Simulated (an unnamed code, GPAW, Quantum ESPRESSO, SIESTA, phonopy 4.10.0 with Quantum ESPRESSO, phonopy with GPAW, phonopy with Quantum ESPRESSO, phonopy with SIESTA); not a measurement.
## RbCl (Pm-3m): bases and programs for finite displacements

Wanted: supercells of RbCl (Pm-3m) of one size, with several sources of forces.

Method: DFT LDA, plane waves, GBRV ultrasoft pseudopotentials (first level), in Quantum ESPRESSO 7.5.

**1. The starting structure**

The structure is cubic, space group Pm-3m (No. 221). The conventional cell has a = 3.936 Å, b = 3.936 Å, c = 3.936 Å, α = 90.00°, β = 90.00°, γ = 90.00°. Nearest to Rb lie 8 Cl at 3.41 Å. Nearest to Cl lie 8 Rb at 3.41 Å. Farther neighbours and most contacts between anions are not listed.

**2. A first look**

A cheap run with smearing and empty bands tells whether the crystal has a gap, which sets the smearing width and the k meshes later on.

This step: DFT LDA, scalar-relativistic, plane waves, PAW; PAW set soft_1 (unnamed code).

input.yaml

```yaml
crystal:
  lattice:
    - [3.93597051, 0.0, 0.0]
    - [0.0, 3.93597051, 0.0]
    - [0.0, 0.0, 3.93597051]
  atoms:
    - { symbol: Rb, position: [0.0, 0.0, 0.0] }
    - { symbol: Cl, position: [0.5, 0.5, 0.5] }
kpoints:
  mp_grid: { grid: [4, 4, 4] }
hamiltonian:
  xc: lda
  pseudopotentials: { kind: paw, paw: { folder: soft_1 }, xc_functional: pbe }
scf:
  occupations: { method: gaussian, width: 0.1 }
output:
  forces: true
  stress: true
  eigenvalues: true
```

On the command line:

```console
$ dft run input.yaml --threads 4 --pin off --max-ram 9216MiB --backend cpu --events-out ev --progress --plain --runs-dir out
```

Numbers of over 12 decimals in the logs are rounded to 6 here.

What it wrote:

```text
Engine: dft, aarch64-unknown-linux-gnu
Pseudopotentials: kind: paw
Pseudopotential: Rb, paw, valence charge 9, recommended cutoff 420 eV (normal), soft_1/Rb.paw
Pseudopotential: Cl, paw, valence charge 7, recommended cutoff 420 eV (normal), soft_1/Cl.paw
Functional definition: SPW92
  exchange = slater_x
  correlation = pw_c
Crystal: 2 atoms, lattice volume = 60.976 Å³
Basis set: ecut = 420 eV, 1213 PW (Γ)
Bands: 12, of which v1, the nominal top of the filled ones, is band 8 counted from 1 (7 counted from 0)
Symmetry: 48 space group operations
Space group: Pm-3m (ITA 221), of the structure as read, at distance tolerance 3.9e-5 Å
k-points: 10 of 64
Non-local potential: Rb, projectors of the file, l = 0: 3, l = 1: 2, l = 2: 2
Non-local potential: Cl, projectors of the file, l = 0: 2, l = 1: 2, l = 2: 1
PAW form: soft (Blöchl's): semilocal exchange-correlation on the pseudo side does not see the compensation charge
[...]
E_ewald      = -859.544921
  E_core_change = 0.461751  (= ΣΔE_core)
  E_smearing   = -0.000000  (= −TS)
  E_closure    = -0.000000  (closes the sum)
  Σ components = -4218.709051   (vs F -4218.709051, Δ=0.00e0)
--- Forces (eV/Å), atoms counted from 1 ---
  atom   1  Rb     0.00000000     0.00000000    -0.00000000
  atom   2  Cl     0.00000000     0.00000000    -0.00000000
  max |Σ_I F_I| component: 8.55e-31 eV/Å
--- Stress (GPa, compression-positive) ---
       -2.321821      -0.000000       0.000000
        0.000000      -2.321821       0.000000
        0.000000       0.000000      -2.321821
  P = ⅓ Tr σ = -2.3218 GPa (-23.218 kbar)
--- Band table (eV; the first three rows and the last of 10) ---
  k-point 0: bands = [... 4 lower, -6.0278, 2.2668, 2.2668, 2.2668, 6.8869, 8.2883, 8.2883, 13.1895]
  k-point 1: bands = [... 4 lower, -5.9909, 1.4081, 2.2100, 2.2100, 8.2357, 8.7799, 9.5124, 12.8866]
  k-point 2: bands = [... 4 lower, -5.9533, 0.7554, 2.1498, 2.1498, 9.6492, 10.1699, 10.3307, 11.8341]
  k-point 9: bands = [... 4 lower, -6.3698, 1.0886, 1.0886, 1.0886, 11.6712, 11.6712, 11.6712, 11.8954]
[key lines of the parts left out:]
SCF converged after 7 iterations
Free energy (F): -4218.709051 eV
Fermi energy:    4.626045 eV
```

Wall time 0.88 s (4 threads of Arm Neoverse V2, shared host); peak memory 0.26 GiB; 1.4 s of CPU time.

Numbers from this step:

| Quantity | Value |
| --- | --- |
| pressure | -2.322 GPa |
| gap on the k-mesh | 4.524 eV |
| volume per atom | 30.49 Å³ |

A gap of 4.5 eV opens on this mesh, so the crystal is taken as an insulator; the start stands at -2.3 GPa.

**3. Relaxing the cell, Quantum ESPRESSO LDA**

A level has its own equilibrium cell, which is sought here; levels that aren't relaxed below take the first one's cell. Plane waves with GBRV ultrasoft potentials: the basis doesn't move with the atoms and converges with the cutoff.

This step: DFT LDA, plane waves, GBRV ultrasoft pseudopotentials (Quantum ESPRESSO 7.5).

relax.py

```python
import os
import numpy as np
from ase.io import read, write
from ase.calculators.espresso import Espresso, EspressoProfile
from ase.constraints import FixSymmetry
from ase.optimize import BFGS
from ase.filters import FrechetCellFilter

def calculator(label):
    return Espresso(profile=EspressoProfile(command='mpirun -n 4 pw.x -nk 4', pseudo_dir=os.path.abspath('pseudo')), directory=label,
                    pseudopotentials={'Rb': 'Rb.upf', 'Cl': 'Cl.upf'}, kpts=(6, 6, 6),
                    input_data=dict(ecutwfc=54.0, ecutrho=324.0, occupations='smearing', smearing='gaussian', degauss=0.002, conv_thr=1e-10,
                                    mixing_beta=0.7, electron_maxstep=200, tprnfor=True, tstress=True))

atoms = read('POSCAR')
atoms.set_constraint(FixSymmetry(atoms, symprec=1e-3))
atoms.calc = calculator('relax')
opt = BFGS(FrechetCellFilter(atoms), trajectory='relax.traj')
if not opt.run(fmax=0.002, steps=80):
    raise RuntimeError('relaxation not converged')
print('cell', atoms.cell.cellpar().round(4), 'volume per atom', round(atoms.get_volume() / len(atoms), 4))
```

POSCAR

```
Rb Cl
 1.0000000000000000
     3.9359705100000002    0.0000000000000000    0.0000000000000000
     0.0000000000000000    3.9359705100000002    0.0000000000000000
     0.0000000000000000    0.0000000000000000    3.9359705100000002
 Rb  Cl 
   1   1
Direct
  0.0000000000000000  0.0000000000000000  0.0000000000000000
  0.4999999999999999  0.4999999999999999  0.4999999999999999
```

On the command line:

```console
$ python relax.py
```

What it wrote:

```text
[clock times left out]
Step          Energy          fmax
BFGS:    0    -1181.465010        0.452696
BFGS:    1    -1181.473470        0.422156
BFGS:    2    -1181.518557        0.116950
BFGS:    3    -1181.521459        0.020167
BFGS:    4    -1181.521537        0.000746
cell [ 3.7829  3.7829  3.7829 90.     90.     90.    ] volume per atom 27.0678
```

Relaxation path:

| step | energy less that of the first step (eV) | volume (Å³) |
| --- | --- | --- |
| 1 | 0.0000 | 60.98 |
| 2 | -0.0085 | 60.39 |
| 3 | -0.0535 | 52.81 |
| 4 | -0.0564 | 54.37 |
| 5 | -0.0565 | 54.14 |

| conventional cell, symmetrised | before | after | change |
| --- | --- | --- | --- |
| a (Å) | 3.936 | 3.783 | -3.9 % |
| b (Å) | 3.936 | 3.783 | -3.9 % |
| c (Å) | 3.936 | 3.783 | -3.9 % |
| volume (Å³/atom) | 30.49 | 27.07 | -11.2 % |

The relaxed structure:

```cif
data_structure
_symmetry_space_group_name_H-M 'P 1'
_symmetry_Int_Tables_number 1
_cell_length_a 3.7829
_cell_length_b 3.7829
_cell_length_c 3.7829
_cell_angle_alpha 90.000
_cell_angle_beta 90.000
_cell_angle_gamma 90.000
_cell_volume 54.14
loop_
_atom_site_label
_atom_site_type_symbol
_atom_site_fract_x
_atom_site_fract_y
_atom_site_fract_z
_atom_site_occupancy
Rb1 Rb 0.00000 0.00000 0.00000 1
Cl2 Cl 0.50000 0.50000 0.50000 1
```

Worked out from the results:

| Item | Value |
| --- | --- |
| volume per atom | 27.07 Å³ |

The cutoff is raised for this step, since the stress converges more slowly than the forces and a low one would shrink the cell.

**4. Displaced cells, Quantum ESPRESSO LDA (own cell)**

Moving one atom of a 2×2×2 supercell by 0.02 Å and reading all forces gives a row of force constants; symmetry keeps the number of cells small.

forces.py

```python
import os
import numpy as np
from ase.io import read, write
from ase.calculators.espresso import Espresso, EspressoProfile
from glob import glob

def calculator(label):
    return Espresso(profile=EspressoProfile(command='mpirun -n 4 pw.x -nk 4', pseudo_dir=os.path.abspath('pseudo')), directory=label,
                    pseudopotentials={'Rb': 'Rb.upf', 'Cl': 'Cl.upf'}, kpts=(3, 3, 3),
                    input_data=dict(ecutwfc=40.0, ecutrho=240.0, occupations='smearing', smearing='gaussian', degauss=0.002, conv_thr=1e-10,
                                    mixing_beta=0.7, electron_maxstep=200, tprnfor=True, tstress=False))

forces = []
for name in sorted(glob('POSCAR-*')):
    atoms = read(name, format='vasp')
    atoms.calc = calculator(name.replace('POSCAR', 'disp'))
    forces.append(atoms.get_forces())
    print(name, 'energy', round(atoms.get_potential_energy(), 6), 'eV  largest force', round(float(abs(forces[-1]).max()), 5), 'eV/A', flush=True)
np.save('forces.npy', np.array(forces))
```

POSCAR

```
Rb Cl
 1.0000000000000000
     3.7829227000000007    0.0000000000000000    0.0000000000000000
     0.0000000000000000    3.7829227000000007    0.0000000000000000
     0.0000000000000000    0.0000000000000000    3.7829227000000007
 Rb  Cl 
   1   1
Direct
  0.0000000000000000  0.0000000000000000  0.0000000000000000
  0.5000000000000000  0.5000000000000000  0.5000000000000000
```

displace.py

```python
import phonopy
from phonopy.interface.calculator import read_crystal_structure, write_supercells_with_displacements

cell, info = read_crystal_structure('POSCAR', interface_mode='vasp')
ph = phonopy.Phonopy(cell, supercell_matrix=[2, 2, 2], primitive_matrix='P')
ph.generate_displacements(distance=0.02)
write_supercells_with_displacements('vasp', ph.supercell, ph.supercells_with_displacements)
ph.save('phonopy_disp.yaml')
print(len(ph.supercells_with_displacements), 'displaced supercells of', len(ph.supercell), 'atoms')
```

On the command line:

```console
$ python displace.py
$ python forces.py
```

What it wrote:

```text
POSCAR-001 energy -9452.163233 eV  largest force 0.04047 eV/A
POSCAR-002 energy -9452.163282 eV  largest force 0.04278 eV/A
```

The largest force components lie between 0.040 and 0.043 eV/Å. The forces are taken at 40 Ry, well under the cutoff of the relaxation, so they carry a larger basis error.

**5. From forces to phonons, Quantum ESPRESSO LDA (own cell)**

Forces over shifts give the constants, symmetry fills in the rest, and the drift of the forces is removed so that the acoustic modes vanish at Γ. Only wavevectors that fit the supercell are exact.

phonons.py

```python
import numpy as np
import phonopy

ph = phonopy.load('phonopy_disp.yaml', produce_fc=False, is_nac=False)
f = np.load('forces.npy')
ph.forces = f - f.mean(axis=1, keepdims=True)
ph.produce_force_constants()
ph.symmetrize_force_constants()
ph.run_mesh([2, 2, 2], is_gamma_center=True)
for q, w, x in zip(ph.mesh.qpoints, ph.mesh.weights, ph.mesh.frequencies):
    print('q', np.round(q, 4), 'weight', w, 'THz', np.round(x, 3))
ph.run_mesh([15, 15, 15], is_gamma_center=True)
ph.run_thermal_properties(temperatures=[100, 300], cutoff_frequency=0.05)
for t, F, S, C in zip(*ph.thermal_properties.thermal_properties):
    print(f'T {t:.0f} K  F {F:.3f} kJ/mol  S {S:.3f} J/K/mol  Cv {C:.3f} J/K/mol')
```

On the command line:

```console
$ python phonons.py
```

What it wrote:

```text
q [0. 0. 0.] weight 1 THz [-0.     0.     0.     3.615  3.615  3.615]
q [-0.5  0.   0. ] weight 3 THz [1.818 1.818 3.151 3.151 3.398 5.033]
q [-0.5 -0.5  0. ] weight 3 THz [1.667 2.369 2.369 2.877 4.473 4.473]
q [-0.5 -0.5 -0.5] weight 1 THz [2.593 2.593 2.593 4.337 4.337 4.337]
T 100 K  F 2.031 kJ/mol  S 38.911 J/K/mol  Cv 41.441 J/K/mol
T 300 K  F -11.621 kJ/mol  S 89.700 J/K/mol  Cv 48.807 J/K/mol
```

Worked out from the results:

- share of modes beyond 3i cm⁻¹ on the dense interpolated mesh: 0
- mean frequency: 101.2 cm⁻¹
- Debye temperature (second moment): 199 K
- logarithmic mean frequency: 94.9 cm⁻¹
- lowest frequency on the path: 0 cm⁻¹
- highest optical zone-centre mode (no LO-TO term): 120.6 cm⁻¹
- lowest optical zone-centre mode: 120.6 cm⁻¹
- lowest mode on the q mesh (acoustic ones at the zone centre apart): 55.62 cm⁻¹
- zero-point energy per atom: 18.83 meV
- heat capacity at 300 K: 24.41 J/(mol atoms K)
- vibrational entropy at 300 K: 44.86 J/(mol atoms K)

No LO-TO term; unit eigenvectors of the mass-weighted matrix. The modes at Γ (shares of kinetic energy by element, %):

| mode | frequency (cm⁻¹) | symmetry | Rb % | Cl % |
| --- | --- | --- | --- | --- |
| 1 | 0.0 | T1u | 71 | 29 |
| 2 | 0.0 | T1u | 71 | 29 |
| 3 | 0.0 | T1u | 71 | 29 |
| 4 | 120.6 | T1u | 29 | 71 |
| 5 | 120.6 | T1u | 29 | 71 |
| 6 | 120.6 | T1u | 29 | 71 |

Displacements in mode 5 (120.6 cm⁻¹), the largest set to 1:
```
Rb1  0.00  0.00 -0.41
Cl2  0.00  0.00  1.00
```

Frequencies (cm⁻¹) at each irreducible wavevector; negative means imaginary. Frequencies by wavevector:

| q (fractions) | star | mode 1 | mode 2 | mode 3 | mode 4 | mode 5 | mode 6 |
| --- | --- | --- | --- | --- | --- | --- | --- |
| 0 0 0 | 1 | 0 | 0 | 0 | 120.6 | 120.6 | 120.6 |
| -0.5 0 0 | 3 | 60.64 | 60.64 | 105.1 | 105.1 | 113.3 | 167.9 |
| -0.5 -0.5 0 | 3 | 55.62 | 79.04 | 79.04 | 95.97 | 149.2 | 149.2 |
| -0.5 -0.5 -0.5 | 1 | 86.49 | 86.49 | 86.49 | 144.7 | 144.7 | 144.7 |

Phonopy, no LO-TO term. The phonon branches at the labelled points (cm⁻¹):

| point | branch 1 | branch 2 | branch 3 | branch 4 | branch 5 | branch 6 |
| --- | --- | --- | --- | --- | --- | --- |
| Γ | 0 | 0 | 0 | 121 | 121 | 121 |
| halfway | 40 | 40 | 82 | 114 | 114 | 145 |
| X | 61 | 61 | 105 | 105 | 113 | 168 |
| halfway | 58 | 72 | 93 | 101 | 133 | 158 |
| M | 56 | 79 | 79 | 96 | 149 | 149 |
| halfway | 48 | 67 | 85 | 108 | 132 | 142 |
| Γ | 0 | 0 | 0 | 121 | 121 | 121 |
| halfway | 70 | 70 | 79 | 129 | 134 | 134 |
| R | 86 | 86 | 86 | 145 | 145 | 145 |
| halfway | 70 | 75 | 86 | 124 | 131 | 152 |
| X | 61 | 61 | 105 | 105 | 113 | 168 |
| jump to R | 86 | 86 | 86 | 145 | 145 | 145 |
| halfway | 73 | 83 | 83 | 123 | 147 | 147 |
| M | 56 | 79 | 79 | 96 | 149 | 149 |

The phonon branches as a text plot (rows in cm⁻¹):

```
    164 |     *****                                    ***
    157 |          **                                **
    150 |    *       *******                      ***        ****
    143 |   *        *    ***              *******        ***
    136 |           *       ***         ***      ***       *
    129 |  *       *         * *     ****          ***      *
    122 |**       *           **********            * *      *
    115 |  *** ***            **                     *****
    108 |     ***           **                         ***    *
    101 |        *****    **                           **      *
     94 |    *     *  ****                            *         *
     87 |           **    ***               **********    **
     80 |   *         *****  *         *******  ****       ******
     73 |           **     **         * **        ****      **
     66 |         **          *        *            ***       *
     59 |  *   ********  *   *       *                 ***     **
     52 |     *        ** *** **      *
     45 |    *               *      **
     38 |   *                 ***
     31 | *                    **   *
     24 |  *                       *
     17 |*                      ** *
     10 | *                      *
      3 |*                        *
         Γ      X      M          Γ            R        X|R     M
```

The phonon density of states has structure finer than the step of the table below, so its rows give means over 5 cm⁻¹, whole bins alone (the curve runs from -10 to 182 cm⁻¹). Peaks (cm⁻¹: height): Cl 118.3: 0.0522, 126.8: 0.0496, 146.1: 0.0741; Rb 59.0: 0.0690, 83.2: 0.0941.

Phonopy on the run's constants, 15x15x15 mesh, Gaussian sigma 2.0 cm-1. The phonon density of states by wavenumber; means over each step; values in 1/cm⁻¹/cell:

| wavenumber (cm⁻¹) | Cl | Rb |
| --- | --- | --- |
| -5 | 6.1e-6 | 1.4e-5 |
| 0 | 4.0e-5 | 9.2e-5 |
| 5 | 1.5e-5 | 4.0e-5 |
| 10 | 1.6e-4 | 3.9e-4 |
| 15 | 2.0e-4 | 5.2e-4 |
| 20 | 3.5e-4 | 9.5e-4 |
| 25 | 8.3e-4 | 0.00223 |
| 30 | 0.00128 | 0.00375 |
| 35 | 0.00158 | 0.00503 |
| 40 | 0.00188 | 0.00681 |
| 45 | 0.00262 | 0.0110 |
| 50 | 0.00384 | 0.0204 |
| 55 | 0.00417 | 0.0448 |
| 60 | 0.00381 | 0.0659 |
| 65 | 0.00343 | 0.0541 |
| 70 | 0.00382 | 0.0530 |
| 75 | 0.00431 | 0.0592 |
| 80 | 0.00602 | 0.0747 |
| 85 | 0.00796 | 0.0789 |
| 90 | 0.00570 | 0.0303 |
| 95 | 0.00818 | 0.0154 |
| 100 | 0.0208 | 0.00761 |
| 105 | 0.0337 | 0.00388 |
| 110 | 0.0395 | 0.00537 |
| 115 | 0.0436 | 0.00917 |
| 120 | 0.0457 | 0.00987 |
| 125 | 0.0425 | 0.00711 |
| 130 | 0.0371 | 0.00511 |
| 135 | 0.0443 | 0.00527 |
| 140 | 0.0485 | 0.00495 |
| 145 | 0.0688 | 0.00626 |
| 150 | 0.0579 | 0.00503 |
| 155 | 0.0309 | 0.00178 |
| 160 | 0.0171 | 5.2e-4 |
| 165 | 0.00810 | 1.2e-4 |
| 170 | 0.00110 | 7.2e-6 |
| 175 | 5.6e-6 | 0 |

Harmonic thermodynamic functions per atom, summed by phonopy over a mesh off the zone centre; melting is ignored. Thermodynamic functions:

| T (K) | F_vib (meV/atom) | S (J/mol-atom/K) | C_V (J/mol-atom/K) |
| --- | --- | --- | --- |
| 0 | 18.83 | 0 | 0 |
| 50 | 17.62 | 7.432 | 13.21 |
| 100 | 10.52 | 19.47 | 20.72 |
| 200 | -18.5 | 35.08 | 23.76 |
| 300 | -60.25 | 44.86 | 24.41 |
| 400 | -110.6 | 51.92 | 24.64 |
| 500 | -167.3 | 57.43 | 24.75 |
| 600 | -229.3 | 61.95 | 24.81 |
| 700 | -295.5 | 65.78 | 24.84 |
| 800 | -365.5 | 69.1 | 24.87 |
| 900 | -438.6 | 72.03 | 24.88 |
| 1000 | -514.7 | 74.65 | 24.89 |

The lowest mode on the 2×2×2 mesh, acoustic ones at Γ apart, lies at 56 cm⁻¹.

**6. Forces on displaced supercells, GPAW LDA dzp**

Atomic orbitals (dzp) on a grid make a smaller and less complete basis than plane waves.

This step: DFT LDA, scalar-relativistic, numerical atomic orbitals (dzp), GPAW PAW setups (GPAW 26.7.0).

forces.py

```python
import os
import numpy as np
from ase.io import read, write
from gpaw import GPAW, FermiDirac
from glob import glob
from ase.parallel import parprint, world

def calculator(label):
    return GPAW(mode='lcao', basis='dzp', h=0.14, xc='LDA', kpts={'size': (3, 3, 3), 'gamma': True},
                occupations=FermiDirac(0.01), convergence={'density': 1e-7}, maxiter=200, txt=label + '.txt')

forces = []
for name in sorted(glob('POSCAR-*')):
    atoms = read(name, format='vasp')
    atoms.calc = calculator(name.replace('POSCAR', 'disp'))
    forces.append(atoms.get_forces())
    parprint(name, 'energy', round(atoms.get_potential_energy(), 6), 'eV  largest force', round(float(abs(forces[-1]).max()), 5), 'eV/A', flush=True)
if world.rank == 0:
    np.save('forces.npy', np.array(forces))
```

POSCAR is that of step 4.

displace.py is that of step 4.

On the command line:

```console
$ python displace.py
$ mpirun -n 4 gpaw python forces.py
```

What it wrote:

```text
POSCAR-001 energy -54.711964 eV  largest force 0.08698 eV/A
POSCAR-002 energy -54.710666 eV  largest force 0.04818 eV/A
```

Numbers from this step:

```yaml
net_force_left_over_by_displaced_cell: 0.00207, 0.00157 eV/Å
```

The largest force components lie between 0.048 and 0.087 eV/Å.

(Part 1 of 2 ends here.)

[Host names and launcher messages were left out of these logs when they were recorded.]

[Logs are printed without paths, hosts, clocks, repeated set-up lines and the standing remarks that a program may print on its own settings, such as how far it seeks lower states.]

[Hosts, paths, dates, database ids (printed as entryN), source tags and the programs' standing remarks are cut or masked in the printed files.]
